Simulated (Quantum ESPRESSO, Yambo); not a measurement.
## One-shot and iterated GW across 6 crystals

How far do iterated schemes move the gap beyond G0W0, and is the step the same for all crystals?

Gaps and energies not marked as measured are computed: Yambo 5.3.0, plane waves, norm-conserving files.

The database entry behind the starting cell differs from later determinations by our own check (c about 1 % long), so it need not match the best structure at ambient conditions.

## Step 1: Method

Loops that did not settle are left out of this table. Each loop was run until the gap settled to 0.01 to 0.02 eV. evGW0 updates the levels in G alone, evGW those in G and W, QSGW levels and orbitals. Where a scheme ran at other bands or cutoff, its change from its own G0W0 step is added to the G0W0 column.

One of the inputs, for Al2O3 (Corundum):

```
HF_and_locXC
gw0
dyson
ppa
em1d
rim_cut
RandQpts= 1000000
RandGvec= 1 RL
EXXRLvcs= 72 Ry
VXCRLvcs= 288 Ry
Chimod= "HARTREE"
% BndsRnXp
 1 | 82 |
%
NGsBlkXp= 5.5 Ry
% LongDrXp
 1 | 1 | 1 |
%
% GbndRnge
 1 | 82 |
%
DysSolver= "n"
ExtendOut
PPAPntXp= 27.21138 eV
% QPkrange
 1 | 1 | 23 | 26 |
%
```

## Step 2: The crystals

```tsv
crystal	space group	atoms	Å³/atom	start	mesh	bands	screening cutoff (eV)
Al2O3 (Corundum)	R-3c	10	8.5	PBE	4×4×4	82	74.8
SiC (F-43m)	F-43m	2	10.3	PBE	4×4×4	50	129.3
BP (F-43m)	F-43m	2	11.7	PBE	4×4×4	101	210.9
SiC (Moissanite)	P6_3mc	12	10.4	PBE	6×6×1	207	122.5
PbO (P4/nmm)	P4/nmm	4	19.9	PBE	4×4×2	145	149.7
ZnWO4 (P2/c)	P2/c	12	11.1	LDA	4×2×4	198	95.2
```

## Step 3: Gaps on the mesh

In eV.

```tsv
crystal	start	G0W0	evGW0	evGW	measured
Al2O3 (Corundum)	6.27	8.38	8.71	9.47	8.70
SiC (F-43m)	1.36	1.97	2.05	2.25	2.40
BP (F-43m)	1.35	2.05	2.13	2.26	-
SiC (Moissanite)	2.02	2.61	2.70	2.92	3.02
PbO (P4/nmm)	1.14	1.21	1.26	1.47	-
ZnWO4 (P2/c)	2.93	4.75	5.04	5.71	-
```

Measured values are medians of these reports of the fundamental gap: Al2O3 (Corundum): 8.7 eV (pmc:5906618); SiC (F-43m): 2.39 eV (arxiv:2009.14696), 2.4 eV (pmc:6267454); SiC (Moissanite): 3.03 eV (arxiv:1806.04908), 3.02 eV (arxiv:2009.14696), 3 eV (pmc:5482891).

## Step 4: Differences

```tsv
treatment	crystals	mean change from G0W0 (eV)	least	most	mean change (% of the gap)	mean error against experiment (eV)
evGW0	6	+0.16	+0.04	+0.34	+4	−0.22
evGW	6	+0.52	+0.21	+1.09	+15	+0.18
```

## Step 5: Results

```json
{
 "crystals": "6",
 "nearest to G0W0": "evGW0, +0.16 eV on average",
 "farthest from G0W0": "evGW, +0.52 eV on average"
}
```

What this shows: Against G0W0 the mean changes are +0.16 eV (evGW0) and +0.52 eV (evGW). Updating W usually weakens the screening, since the gap it sees is wider. Relative to its gap, PbO (P4/nmm) responds most to evGW: +0.25 eV on 1.21 eV. For evGW0 the change grows with the gap (correlation 0.95). For evGW the change grows with the gap (correlation 0.93). On the 3 crystals with measured gaps the mean absolute errors run: evGW0 0.23, evGW 0.34, G0W0 0.39, start 1.49 eV. These gaps are on coarse meshes, off the basis limit and without spin-orbit coupling, so the order is indicative only. Vertex terms are left out. For PbO and ZnWO4: the many-body steps are scalar-relativistic: spin-orbit coupling is not in them. For PbO: where an edge is built on 6p states of lead, bismuth or thallium, scalar-relativistic gaps usually stand too wide, by a few tenths to over one eV. For ZnWO4: a d shell, filled or nearly so, lies near the gap. One-shot GW converges very slowly in bands there, not always from below, and on a semilocal start the gap tends to come out low; starts rich in exact exchange can overshoot instead.

Measured cost of this study's runs, whether or not they are used above, on shared hosts:

| program | run | level | formula | atoms | k-mesh | cutoff | bands | screening cutoff | frequencies | hardware | runs | wall time |
| --- | --- | --- | --- | --- | --- | --- | --- | --- | --- | --- | --- | --- |
| Quantum ESPRESSO's pw.x | SCF | LDA | ZnWO4 | 12 | 4×4×4 | 72 Ry | – | – | – | 8 MPI ranks of Arm Neoverse V2 | 1 | 74 s |
| Quantum ESPRESSO's pw.x | bands at fixed density | LDA | ZnWO4 | 12 | – | 72 Ry | – | – | – | 8 MPI ranks of Arm Neoverse V2 | 1 | 32 s |
| Quantum ESPRESSO's pw.x | states at fixed density | LDA | ZnWO4 | 12 | 4×2×4 | 72 Ry | 198 | – | – | 8 MPI ranks of Arm Neoverse V2 | 1 | 58 s |
| Quantum ESPRESSO's pw.x | relaxation of atoms | LDA | ZnWO4 | 12 | 4×4×4 | 84 Ry | – | – | – | 8 MPI ranks of Arm Neoverse V2 | 1 | 18 min |
| Quantum ESPRESSO's pw.x | SCF | PBE | PbO | 4 | 6×6×4 | 76 Ry | – | – | – | 8 MPI ranks of Intel Xeon 6975P-C (Granite Rapids) | 1 | 9.2 s |
| Quantum ESPRESSO's pw.x | bands at fixed density | PBE | PbO | 4 | – | 76 Ry | – | – | – | 8 MPI ranks of Intel Xeon 6975P-C (Granite Rapids) | 1 | 4.8 s |
| Quantum ESPRESSO's pw.x | states at fixed density | PBE | PbO | 4 | 4×4×2 | 76 Ry | 145 | – | – | 8 MPI ranks of Intel Xeon 6975P-C (Granite Rapids) | 1 | 7.6 s |
| Quantum ESPRESSO's pw.x | SCF | PBE | SiC | 12 | 6×6×2 | 74 Ry | – | – | – | 16 MPI ranks of Arm Neoverse V2 | 1 | 12 s |
| Quantum ESPRESSO's pw.x | bands at fixed density | PBE | SiC | 12 | – | 74 Ry | – | – | – | 16 MPI ranks of Arm Neoverse V2 | 1 | 14 s |
| Quantum ESPRESSO's pw.x | states at fixed density | PBE | SiC | 12 | 6×6×1 | 74 Ry | 207 | – | – | 16 MPI ranks of Arm Neoverse V2 | 1 | 16 s |
| Quantum ESPRESSO's pw.x | SCF | PBE | BP; SiC | 2 | 8×8×8 | 68 Ry to 74 Ry | – | – | – | 4 MPI ranks of Arm Neoverse V1 | 3 | 2 to 2.2 s each |
| Quantum ESPRESSO's pw.x | bands at fixed density | PBE | BP; SiC | 2 | – | 68 Ry to 74 Ry | – | – | – | 4 MPI ranks of Arm Neoverse V1 | 3 | 1.5 to 1.8 s each |
| Quantum ESPRESSO's pw.x | states at fixed density | PBE | BP; SiC | 2 | 4×4×4 | 68 Ry to 74 Ry | 50 to 101 | – | – | 4 MPI ranks of Arm Neoverse V1 | 3 | 1.4 to 2.7 s each |
| Quantum ESPRESSO's pw.x | SCF | PBE | SiC | 2 | 8×8×8 | 74 Ry | – | – | – | 4 MPI ranks of Arm Neoverse V2 | 1 | 1.8 s |
| Quantum ESPRESSO's pw.x | bands at fixed density | PBE | SiC | 2 | – | 74 Ry | – | – | – | 4 MPI ranks of Arm Neoverse V2 | 1 | 1.3 s |
| Quantum ESPRESSO's pw.x | states at fixed density | PBE | SiC | 2 | 4×4×4 | 74 Ry | 90 | – | – | 4 MPI ranks of Arm Neoverse V2 | 1 | 1.9 s |
| Quantum ESPRESSO's pw.x | SCF | PBE | Al2O3 | 10 | 6×6×6 | 72 Ry to 84 Ry | – | – | – | 8 MPI ranks of Arm Neoverse V2 | 2 | 32 to 35 s each |
| Quantum ESPRESSO's pw.x | bands at fixed density | PBE | Al2O3 | 10 | – | 72 Ry | – | – | – | 8 MPI ranks of Arm Neoverse V2 | 1 | 14 s |
| Quantum ESPRESSO's pw.x | states at fixed density | PBE | Al2O3 | 10 | 4×4×4 | 72 Ry | 82 | – | – | 8 MPI ranks of Arm Neoverse V2 | 1 | 12 s |

Each time is that of one step. Some steps read the files of earlier runs, which need not all be listed here.

[Logs are printed without paths, hosts, clocks, repeated set-up lines and the standing remarks that a program may print on its own settings, such as how far it seeks lower states.]

[Left out beforehand: crystals with runaway screening, known faults of the files or negative or very small gaps, and measured values struck by readers.]

[Hosts, paths, dates, database ids (printed as entryN), source tags and the programs' standing remarks are cut or masked in the printed files.]

[This study's Quantum ESPRESSO runs used version 7.5.]
